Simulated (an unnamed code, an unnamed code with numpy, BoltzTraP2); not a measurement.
**MgS: deformation potentials from strained cells**

Wanted: volume and shear deformation potentials of MgS, with elastic constants from the same runs. The cell was relaxed beforehand at this level; its volume lies 0.8 % under that of the starting entry.

Method: DFT PBEsol, scalar-relativistic, plane waves, PAW, in the unnamed code.

This is a report of a sequence of runs, with most program output left out.

## 1. Starting point

Symmetry: F-43m, No. 216, cubic system. Conventional cell: a = 5.652 Å, b = 5.652 Å, c = 5.652 Å, α = 90.00°, β = 90.00°, γ = 90.00°. Nearest to Mg lie 4 S at 2.45 Å. Nearest to S lie 4 Mg at 2.45 Å. Farther neighbours and most contacts between anions are not listed.

## 2. Tight relaxation

The runs that follow take small differences, which need a base closer to rest than an ordinary relaxation gives.

input.yaml

```yaml
crystal:
  lattice:
    - [0.0, 2.825892051, 2.825892051]
    - [2.825892051, 0.0, 2.825892051]
    - [2.825892051, 2.825892051, 0.0]
  atoms:
    - { symbol: Mg, position: [0.0, 0.0, 0.0] }
    - { symbol: S, position: [0.25, 0.25, 0.25] }
kpoints:
  mp_grid: { grid: [8, 8, 8] }
hamiltonian:
  xc: pbesol
scf:
  occupations: { method: fixed }
output:
  forces: true
  stress: true
  eigenvalues: true
relax:
  adjacent_minimum: "off"
  f_tol: 0.001
  max_steps: 60
  cell: { stress_tol: 0.01 }
```

Launch:

```sh
dft run input.yaml --threads 2 --pin off --max-ram 5120MiB --backend cpu --events-out ev --progress --plain --runs-dir out
```

Elapsed: 2.1 s, on 2 threads of Arm Neoverse V1, shared host; peak memory 0.29 GiB; 3.9 s of CPU time.

Little changed from the start: no atom moved by 0.005 Å and no cell edge by 0.1 %.

Numbers from this step:

```
free energy                         : -2799.7620 eV
pressure                            : 0.001421 GPa
energy per atom                     : -1399.8810 eV
volume per atom                     : 22.57 Å³
VBM k                               : 0, 0, 0
CBM k                               : 0, 0, 0
gap on the ground-state mesh        : 3.320 eV
direct gap on the ground-state mesh : 3.320 eV
```

## 3. Curvature at the band edges

Central differences along 13 directions give the curvature at each extremum. Two step lengths are used, which the caption names.

input.yaml, the sections that differ from step 2:

```yaml
scf:
  occupations: { method: gaussian, width: 0.01 }
  n_extra_bands: 8
output:
  eigenvalues: true
  eigenstates:
    kpoints:
      - [0.0, 0.0, 0.0]
      - [0.0, 0.003598038, 0.003598038]
      - [0.003598038, 0.0, 0.003598038]
      - [0.003598038, 0.003598038, 0.0]
      - [0.002544197, 0.002544197, 0.005088393]
      - [-0.002544197, 0.002544197, 0.0]
      - [0.002544197, 0.005088393, 0.002544197]
      - [-0.002544197, 0.0, 0.002544197]
      [... 151 more points cut here ...]
checkpoint:
  read: start.run
  write: ck
  compress: false
  write_wavefunctions: false
  write_every: 100000
# crystal, kpoints, hamiltonian: as in step 2
# relax: removed
```

Wall time 4.5 s (2 threads); peak memory 0.3 GiB.

This step gave:

```
gap                             : 3.320 eV
least direct gap at the extrema : 3.320 eV
```

Principal masses from central differences at 0.008 and 0.03 1/Å; none where several bands meet, where no mass tensor could be fitted or where the gap at the point is too small for a parabola. Band extrema:

```tsv
band	point	k1	k2	k3	valleys in the zone	degeneracy	E - E_VBM (eV)	direct gap there (eV)	m1 (m_e)	m2 (m_e)	m3 (m_e)	DOS mass of one valley (m_e)	conductivity mass (m_e)	non-parabolicity (1/eV)
conduction	Γ	0	0	0	1	1	3.32	3.32	0.249	0.249	0.249	0.249	0.249	-
conduction	X	0	-0.5	-0.5	3	1	3.705	4.756	0.381	0.381	0.601	0.444	0.434	-
valence	Γ	0	0	0	1	3	0	3.32	-	-	-	-	-	-
```

The refined gap is 3.320 eV, within a few meV of the value on the ground-state mesh. The valence top is threefold here, which spin–orbit coupling would split.

## 4. Strained cell: uniform, +0.5 %

Uniform scaling of the cell gives the volume potentials and the stiffness against it.

The cell differs from the one that the last finished run ended in (a 3.996 → 4.016 Å, b 3.996 → 4.016 Å, c 3.996 → 4.016 Å).

input.yaml

```yaml
crystal:
  lattice:
    - [0.0, 2.8400215113, 2.8400215113]
    - [2.8400215113, 0.0, 2.8400215113]
    - [2.8400215113, 2.8400215113, 0.0]
  atoms:
    - { symbol: Mg, position: [0.0, 0.0, 0.0] }
    - { symbol: S, position: [0.25, 0.25, 0.25] }
kpoints:
  mp_grid: { grid: [6, 6, 6] }
hamiltonian:
  xc: pbesol
scf:
  occupations: { method: gaussian, width: 0.01 }
  n_extra_bands: 8
output:
  forces: true
  stress: true
  eigenvalues: true
  eigenstates:
    kpoints:
      - [0.0, 0.0, 0.0]
      - [0.0, 0.5, 0.5]
      - [0.5, 0.0, 0.5]
      - [0.5, 0.5, 0.0]
      - [0.0, 0.0, 0.0]
  write_potential: true
  volumetric_format: npy
```

Run time: 1.1 s. Hardware: 2 threads; peak memory 0.38 GiB; 1.9 s of CPU time.

From the run's Fermi level; bands 1 to 8 are filled. Levels at the listed points:

```tsv
k1	k2	k3	band 6 (eV)	band 7 (eV)	band 8 (eV)	band 9 (eV)	band 10 (eV)	band 11 (eV)
0	0	0	-1.624	-1.624	-1.624	1.624	6.193	6.193
0	0.5	0.5	-4.447	-2.658	-2.658	2.093	3.893	9.305
0.5	0	0.5	-4.447	-2.658	-2.658	2.093	3.893	9.305
0.5	0.5	0	-4.447	-2.658	-2.658	2.093	3.893	9.305
0	0	0	-1.624	-1.624	-1.624	1.624	6.193	6.193
```

The pressure is -0.83 GPa.

The run ends at a pressure of -0.83 GPa.

## 5. Strained cell: uniform, -0.5 %

The opposite sign, so that central differences cancel the even orders.

The cell differs from the one that the last finished run ended in (a 4.016 → 3.976 Å, b 4.016 → 3.976 Å, c 4.016 → 3.976 Å).

input.yaml: that of step 4 with these lines changed.

```diff
@@ -2,5 +2,5 @@
   lattice:
-    - [0.0, 2.8400215113, 2.8400215113]
-    - [2.8400215113, 0.0, 2.8400215113]
-    - [2.8400215113, 2.8400215113, 0.0]
+    - [0.0, 2.8117625907, 2.8117625907]
+    - [2.8117625907, 0.0, 2.8117625907]
+    - [2.8117625907, 2.8117625907, 0.0]
   atoms:
```

Run time: 1 s. Hardware: 2 threads; peak memory 0.38 GiB; 1.9 s of CPU time.

From the run's Fermi level; bands 1 to 8 are filled. Levels at the listed points:

```tsv
k1	k2	k3	band 6 (eV)	band 7 (eV)	band 8 (eV)	band 9 (eV)	band 10 (eV)	band 11 (eV)
0	0	0	-1.696	-1.696	-1.696	1.696	6.194	6.194
0	0.5	0.5	-4.605	-2.766	-2.766	1.994	3.857	9.519
0.5	0	0.5	-4.605	-2.766	-2.766	1.994	3.857	9.519
0.5	0.5	0	-4.605	-2.766	-2.766	1.994	3.857	9.519
0	0	0	-1.696	-1.696	-1.696	1.696	6.194	6.194
```

The pressure is 0.90 GPa.

The run ends at a pressure of 0.90 GPa.

## 6. Strained cell: along z, +0.5 %

A stretch along z lowers the symmetry: it can split degenerate edges and shift valleys on the z axis against those on x and y.

The cell differs from the one that the last finished run ended in (a 3.976 → 4.006 Å, b 3.976 → 4.006 Å, c 3.976 → 3.996 Å).

input.yaml: that of step 5 with these lines changed.

```diff
@@ -2,5 +2,5 @@
   lattice:
-    - [0.0, 2.8117625907, 2.8117625907]
-    - [2.8117625907, 0.0, 2.8117625907]
-    - [2.8117625907, 2.8117625907, 0.0]
+    - [0.0, 2.825892051, 2.8400215113]
+    - [2.825892051, 0.0, 2.8400215113]
+    - [2.825892051, 2.825892051, 0.0]
   atoms:
```

It took 1.6 s on 2 threads; peak memory 0.38 GiB; 3.1 s of CPU time.

From the run's Fermi level; bands 1 to 8 are filled. Levels at the listed points:

```tsv
k1	k2	k3	band 6 (eV)	band 7 (eV)	band 8 (eV)	band 9 (eV)	band 10 (eV)	band 11 (eV)
0	0	0	-1.659	-1.645	-1.645	1.645	6.188	6.193
0	0.5	0.5	-4.493	-2.704	-2.702	2.055	3.868	9.392
0.5	0	0.5	-4.493	-2.704	-2.702	2.055	3.868	9.392
0.5	0.5	0	-4.517	-2.68	-2.68	2.066	3.904	9.334
0	0	0	-1.659	-1.645	-1.645	1.645	6.188	6.193
```

At this level the gap is 3.29 eV on the k-mesh of the self-consistent run, which can miss the band edges.

## 7. Strained cell: along z, -0.5 %

The cell differs from the one that the last finished run ended in (a 4.006 → 3.986 Å, b 4.006 → 3.986 Å, γ 59.8 → 60.2°).

input.yaml: that of step 6 with these lines changed.

```diff
@@ -2,4 +2,4 @@
   lattice:
-    - [0.0, 2.825892051, 2.8400215113]
-    - [2.825892051, 0.0, 2.8400215113]
+    - [0.0, 2.825892051, 2.8117625907]
+    - [2.825892051, 0.0, 2.8117625907]
     - [2.825892051, 2.825892051, 0.0]
```

Elapsed: 1.6 s, on 2 threads; peak memory 0.38 GiB.

From the run's Fermi level; bands 1 to 8 are filled. Levels at the listed points:

```tsv
k1	k2	k3	band 6 (eV)	band 7 (eV)	band 8 (eV)	band 9 (eV)	band 10 (eV)	band 11 (eV)
0	0	0	-1.68	-1.68	-1.667	1.667	6.188	6.188
0	0.5	0.5	-4.564	-2.727	-2.724	2.027	3.878	9.423
0.5	0	0.5	-4.564	-2.727	-2.724	2.027	3.878	9.423
0.5	0.5	0	-4.54	-2.75	-2.75	2.016	3.842	9.481
0	0	0	-1.68	-1.68	-1.667	1.667	6.188	6.188
```

The run ends at a pressure of 0.30 GPa.

## 8. Strained cell: shear along [111], +0.5 %

A shear along [111] gives the trigonal potential and C44. The ions follow it, since the sublattices can shift against each other.

The cell differs from the one that the last finished run ended in (a 3.986 → 4.016 Å, b 3.986 → 4.016 Å, c 3.996 → 4.016 Å, α 59.9 → 59.3°, β 59.9 → 59.3°, γ 60.2 → 59.3°).

input.yaml, the sections that differ from step 7:

```yaml
crystal:
  lattice:
    - [0.0282589205, 2.8400215113, 2.8400215113]
    - [2.8400215113, 0.0282589205, 2.8400215113]
    - [2.8400215113, 2.8400215113, 0.0282589205]
  atoms:
    - { symbol: Mg, position: [0.0, 0.0, 0.0] }
    - { symbol: S, position: [0.25, 0.25, 0.25] }
relax:
  adjacent_minimum: "off"
  f_tol: 0.002
  max_steps: 30
# kpoints, hamiltonian, scf, output: as in step 7
```

Wall time 4.6 s (2 threads); peak memory 0.38 GiB.

From the run's Fermi level; bands 1 to 8 are filled. Levels at the listed points:

```tsv
k1	k2	k3	band 6 (eV)	band 7 (eV)	band 8 (eV)	band 9 (eV)	band 10 (eV)	band 11 (eV)
0	0	0	-1.734	-1.643	-1.643	1.643	6.052	6.247
0	0.5	0.5	-4.539	-2.768	-2.681	2.028	3.864	9.386
0.5	0	0.5	-4.539	-2.768	-2.681	2.028	3.864	9.386
0.5	0.5	0	-4.539	-2.768	-2.681	2.028	3.864	9.386
0	0	0	-1.734	-1.643	-1.643	1.643	6.052	6.247
```

The relaxation ends 0.5 meV an atom lower, with a largest force component of 8.4e-4 eV/Å.

## 9. Strained cell: shear along [111], -0.5 %

The same strain reversed: the difference of the two runs gives the linear term.

The cell differs from the one that the last finished run ended in (a 4.016 → 3.977 Å, b 4.016 → 3.977 Å, c 4.016 → 3.977 Å, α 59.3 → 60.7°, β 59.3 → 60.7°, γ 59.3 → 60.7°).

input.yaml: that of step 8 with these lines changed.

```diff
@@ -2,5 +2,5 @@
   lattice:
-    - [0.0282589205, 2.8400215113, 2.8400215113]
-    - [2.8400215113, 0.0282589205, 2.8400215113]
-    - [2.8400215113, 2.8400215113, 0.0282589205]
+    - [-0.0282589205, 2.8117625907, 2.8117625907]
+    - [2.8117625907, -0.0282589205, 2.8117625907]
+    - [2.8117625907, 2.8117625907, -0.0282589205]
   atoms:
```

It took 4.5 s on 2 threads; peak memory 0.38 GiB.

From the run's Fermi level; bands 1 to 8 are filled. Levels at the listed points:

```tsv
k1	k2	k3	band 6 (eV)	band 7 (eV)	band 8 (eV)	band 9 (eV)	band 10 (eV)	band 11 (eV)
0	0	0	-1.716	-1.716	-1.629	1.629	6.1	6.1
0	0.5	0.5	-4.553	-2.783	-2.695	2.014	3.85	9.373
0.5	0	0.5	-4.553	-2.783	-2.695	2.014	3.85	9.373
0.5	0.5	0	-4.553	-2.783	-2.695	2.014	3.85	9.373
0	0	0	-1.716	-1.716	-1.629	1.629	6.1	6.1
```

The relaxation ends 0.5 meV an atom lower, with a largest force component of 0.0010 eV/Å.

## 10. Deformation potentials

Levels of different cells share no zero. Differences between bands need none; single edges are taken against the potential at the nuclei and a deep semicore band.

This step: DFT PBEsol, scalar-relativistic, plane waves, PAW (unnamed code with numpy post-processing).

Numbers from this step:

```yaml
bulk_modulus: 57.8 GPa
conduction_volume_potential: -1.83 eV, from the deepest semicore band
valence_volume_potential: 3.011 eV, from the deepest semicore band
c11: 70.6 GPa
c12: 51.3 GPa
c44: 28 GPa
shear_deformation_potential_b: -0.873 eV (Bir-Pikus, valence band at Γ)
shear_deformation_potential_d: -3.441 eV (Bir-Pikus, valence band at Γ)
u_of_the_x_valleys: 2.259 eV, Herring-Vogt Xi_u of that conduction valley
volume_deformation_potential_of_the_gap: -4.841 eV, dE_gap/dlnV
pressure_coefficient_of_the_gap: 83.8 meV/GPa
```

Central differences at +-0.005; hydro per unit volume strain; trig: xy = yz = xz; mean over a degenerate set; potential at the nuclei: smooth potential under a Gaussian of 0.2 Å, mean over atoms; neither reference gives absolute potentials. Deformation, by row:

```tsv
strain	band	point	kx (Å⁻¹)	ky (Å⁻¹)	kz (Å⁻¹)	dE/d(strain), from the electrostatic potential at the nuclei (eV)	the same from the deepest semicore band (eV)	lowest branch less the mean (eV)	highest branch less the mean (eV)
hydro	conduction	Γ	0	0	0	-3.371	-1.83	-	-
hydro	conduction	X	-1.112	0	0	2.342	3.883	-	-
hydro	valence	Γ	0	0	0	1.47	3.011	0	0
zz	conduction	Γ	0	0	0	-3.374	-1.823	-	-
zz	conduction	X	-1.112	0	0	1.585	3.137	-	-
zz	conduction	X	0	0	-1.112	3.844	5.395	-	-
zz	valence	Γ	0	0	0	1.469	3.021	-1.747	0.873
trig	conduction	Γ	0	0	0	-0.02	-0.018	-	-
trig	conduction	X	-1.112	0	0	0	0.001	-	-
trig	valence	Γ	0	0	0	0.002	0.003	-11.92	5.96
```

One per cent more volume, by uniform scaling, moves the gap of 3.32 eV by -48 meV.

## 11. What came out

- bulk modulus: 57.8 GPa
- conduction volume potential: -1.83 eV, from the deepest semicore band
- valence volume potential: 3.011 eV, from the deepest semicore band
- C11: 70.6 GPa
- C12: 51.3 GPa
- C44: 28 GPa
- shear deformation potential b: -0.873 eV (Bir-Pikus, valence band at Γ)
- shear deformation potential d: -3.441 eV (Bir-Pikus, valence band at Γ)
- Ξu of the X valleys: 2.259 eV, Herring-Vogt Xi_u of that conduction valley
- volume deformation potential of the gap: -4.841 eV, dE_gap/dlnV
- pressure coefficient of the gap: 83.8 meV/GPa

The gap changes by -4.84 eV per unit of uniform volume strain, and by 84 meV per GPa of hydrostatic pressure. Uniform shrinking of the cell opens the gap. Strain of the matching symmetry splits the higher X valleys, which are nearly empty at low doping. Differences between bands need no reference. Shifts of a single edge depend on the reference, and neither one used here is absolute. Without spin–orbit coupling the valence top is threefold; the coupling would split off one band and change the heavy-hole masses.

[Launcher and loader lines and one remark on files are left out of these logs.]

[Logs are printed without paths, hosts, clocks, repeated set-up lines and the standing remarks that a program may print on its own settings, such as how far it seeks lower states.]

[Hosts, paths, dates, database ids (printed as entryN), source tags and the programs' standing remarks are cut or masked in the printed files.]
